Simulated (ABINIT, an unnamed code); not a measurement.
# How the form of the self-energy moves the gap of HgS (P3_221), part 2 of 2

Wanted: the gap of HgS (P3_221) under several approximations, with cost.

ABINIT 10.8.3; PBE and many-body steps on it, plane waves. Known limits of the many-body steps: not at the basis limit; no spin-orbit coupling; coarse k mesh.

So far. Step 4 (G0W0, Godby-Needs plasmon pole): The gap on the mesh goes from 1.68 eV to 2.74 eV, a correction of +1.06 eV. Step 5 (G0W0, Engel-Farid plasmon pole): Against G0W0 in ABINIT (3×3×2 mesh, 157 bands, screening to 114.3 eV, Godby-Needs plasmon pole), the gap moves by +0.047 eV.

### Step 6. G0W0, Hybertsen-Louie plasmon pole

Level of this step: G0W0 on PBE, plane waves, norm-conserving pseudopotentials (ABINIT).

Contents of run.abi:

```
acell 3*1.0 Angstrom
rprim 
  4.430708136521 0.000000000020 0.000000000000
  -2.215354068278 3.837105802972 0.000000000000
  0.000000000000 0.000000000000 9.745591000000
ntypat 2
znucl 80 16
natom 6
typat 1 1 1 2 2 2
xred 
  0.241550000000 -0.000000000000 0.666666666667
  0.758450000000 0.758450000000 -0.000000000000
  0.000000000000 0.241550000000 0.333333333333
  0.543488000000 -0.000000000000 0.166666666667
  0.456512000000 0.456512000000 0.500000000000
  0.000000000000 0.543488000000 0.833333333333
pp_dirpath "pseudos"
pseudos "Hg.upf, S.upf"
ecut 29
ngkpt 3 3 2
nshiftk 1
shiftk 0 0 0
kptopt 1
chksymbreak 0
istwfk *1
occopt 1
irdwfk 1
optdriver 4
nband 157
gwcalctyp 0
ecutsigx 29
symsigma 1
nkptgw 2
kptgw 
  0.0000000000 0.0000000000 0.5000000000
  0.0000000000 0.0000000000 0.0000000000
bdgw 
  38 41
  38 42
ecuteps 4.2
irdscr 1
ppmodel 2
indata_prefix "in"
outdata_prefix "out"
tmpdata_prefix "tmp"
```

Command:

```
> OMP_NUM_THREADS=1 mpirun -n 8 abinit run.abi > log
```

Numbers of over 12 decimals in the logs are rounded to 6 here.

The log of the run:

```text
.Version 10.8.3 of ABINIT. v10.8.2 released Aug 2026.

 Symmetries : space group P3_2 2 1 (#154); Bravais hP (primitive hexag.)
[... echo of the input left out ...]
== DATASET  1 ==================================================================
-   mpi_nproc: 8, omp_nthreads: 1 (-1 if OMP is not activated)

--- !DatasetInfo
iteration_state: {dtset: 1, }
dimensions: {natom: 6, nkpt: 6, mband: 157, nsppol: 1, nspinor: 1, nspden: 1, mpw: 8400, }
cutoff_energies: {ecut:  29.0, pawecutdg:  -1.0, }
[...]
Band     E0 <VxcDFT>   SigX SigC(E0)      Z dSigC/dE  Sig(E)    E-E0       E
[...]
41   7.068 -11.664  -7.638  -3.337   0.865  -0.156 -11.068   0.596   7.663
       42   7.068 -11.664  -7.638  -3.337   0.865  -0.156 -11.068   0.596   7.663

== END DATASET(S) ==============================================================
================================================================================

 -outvars: echo values of variables after computation  --------
           etotal      0.0000000000E+00
            nband         157
             nkpt           6
          spgroup         154
 [... the other variables as echoed above ...]

 Calculation completed.
```

Numbers from this step:

```yaml
g0w0_gap_on_the_points_computed: 2.879 eV
starting_gap_on_the_mesh: 1.682 eV
k_of_the_valence_top: 0, 0, 0.5
k_of_the_conduction_bottom: 0, 0, 0
least_direct_g0w0_gap_on_the_computed_points: 2.890 eV
```

Against G0W0 in ABINIT (3×3×2 mesh, 157 bands, screening to 114.3 eV, Godby-Needs plasmon pole), the gap moves by +0.142 eV.

### Step 7. One-shot Hartree-Fock

This step: one-shot Hartree-Fock on PBE, plane waves, norm-conserving pseudopotentials.

run.abi: that of step 6 with these lines changed.

```diff
@@ -28,4 +28,4 @@
 optdriver 4
-nband 157
-gwcalctyp 0
+nband 43
+gwcalctyp 5
 ecutsigx 29
@@ -39,5 +39,4 @@
   38 42
-ecuteps 4.2
-irdscr 1
-ppmodel 2
+ixc_sigma 40
+fftgw 31
 indata_prefix "in"
```

The log of the run:

```text
.Version 10.8.3 of ABINIT. v10.8.2 released Aug 2026.

 Symmetries : space group P3_2 2 1 (#154); Bravais hP (primitive hexag.)
[... echo of the input left out ...]
== DATASET  1 ==================================================================
-   mpi_nproc: 8, omp_nthreads: 1 (-1 if OMP is not activated)

--- !DatasetInfo
iteration_state: {dtset: 1, }
dimensions: {natom: 6, nkpt: 6, mband: 43, nsppol: 1, nspinor: 1, nspden: 1, mpw: 8400, }
cutoff_energies: {ecut:  29.0, pawecutdg:  -1.0, }
[...]
Band     E0 <VxcDFT>   SigX SigC(E0)      Z dSigC/dE  Sig(E)    E-E0       E
[...]
41   7.068 -11.664  -7.638   0.000   1.000   0.000  -7.638   4.026  11.094
       42   7.068 -11.664  -7.638   0.000   1.000   0.000  -7.638   4.026  11.094

== END DATASET(S) ==============================================================
================================================================================

 -outvars: echo values of variables after computation  --------
           etotal      0.0000000000E+00
            nband          43
             nkpt           6
          spgroup         154
 [... the other variables as echoed above ...]

 Calculation completed.
```

This step gave:

| Item | Value |
| --- | --- |
| quasiparticle gap on the points computed | 7.799 eV |
| starting gap on the mesh | 1.682 eV |
| k of the valence top | 0, 0, 0.5 |
| k of the conduction bottom | 0, 0, 0 |
| least direct quasiparticle gap on the computed points | 7.801 eV |

Against G0W0 in ABINIT (3×3×2 mesh, 157 bands, screening to 114.3 eV, Godby-Needs plasmon pole), the gap moves by +5.062 eV.

### Step 8. Side by side

```csv
run,mesh,bands,screening cutoff (eV),DFT gap (eV),gap on the mesh (eV),direct (eV),ε∞ used
"G0W0, Godby-Needs plasmon pole",3×3×2,157,114.3,1.682,2.737,2.746,6.33
"G0W0, Engel-Farid plasmon pole",3×3×2,157,114.3,1.682,2.784,2.795,6.33
"G0W0, Hybertsen-Louie plasmon pole",3×3×2,157,114.3,1.682,2.879,2.890,6.33
one-shot Hartree-Fock,3×3×2,-,-,1.682,7.799,7.801,-
```

### Step 9. Summary of results

```
G0W0, Godby-Needs plasmon pole     : 2.737 eV
G0W0, Engel-Farid plasmon pole     : 2.784 eV
G0W0, Hybertsen-Louie plasmon pole : 2.879 eV
one-shot Hartree-Fock              : 7.799 eV
known limits                       : not at the basis limit; no spin-orbit coupling; coarse k mesh
```

G0W0, Engel-Farid plasmon pole: +0.047 eV against G0W0, Godby-Needs plasmon pole. G0W0, Hybertsen-Louie plasmon pole: +0.142 eV against G0W0, Godby-Needs plasmon pole. One-shot Hartree-Fock: +5.062 eV against G0W0, Godby-Needs plasmon pole. Bare exchange alone opens the gap to 7.80 eV; against G0W0, correlation takes back 5.06 eV. Bands and cutoff are finite, so the gap is not at the basis limit. The miss can reach some tenths of an eV and take either sign; the mesh is an error of its own. In the G0W0 runs levels were corrected at 2 k points alone, so a gap called «on the mesh» is the least over those, and an edge elsewhere would be missed. The 3×3×2 mesh is coarse for this cell, which bears on the long-range parts of exchange and screening. The many-body steps are scalar-relativistic: spin-orbit coupling is not in them.

[Paths, hosts, dates, memory and timing lines, banners, echoed tables and standing remarks are left out of the program output.]

[Logs are printed without paths, hosts, clocks, repeated set-up lines and the standing remarks that a program may print on its own settings, such as how far it seeks lower states.]

[Runs of the session that timed out or met a known fault of the program may be left out.]

[Hosts, paths, dates, database ids (printed as entryN), source tags and the programs' standing remarks are cut or masked in the printed files.]

[G0W0 gaps are taken among the corrected bands and points alone; a level outside them can change the order at an edge.]

[Where the unnamed code stands beside ABINIT at settings called matched, ABINIT's density can come from a denser mesh and the files from another edition; pairs whose starting gaps differed by over 0.03 eV were left out, so agreement reads better than it is.]
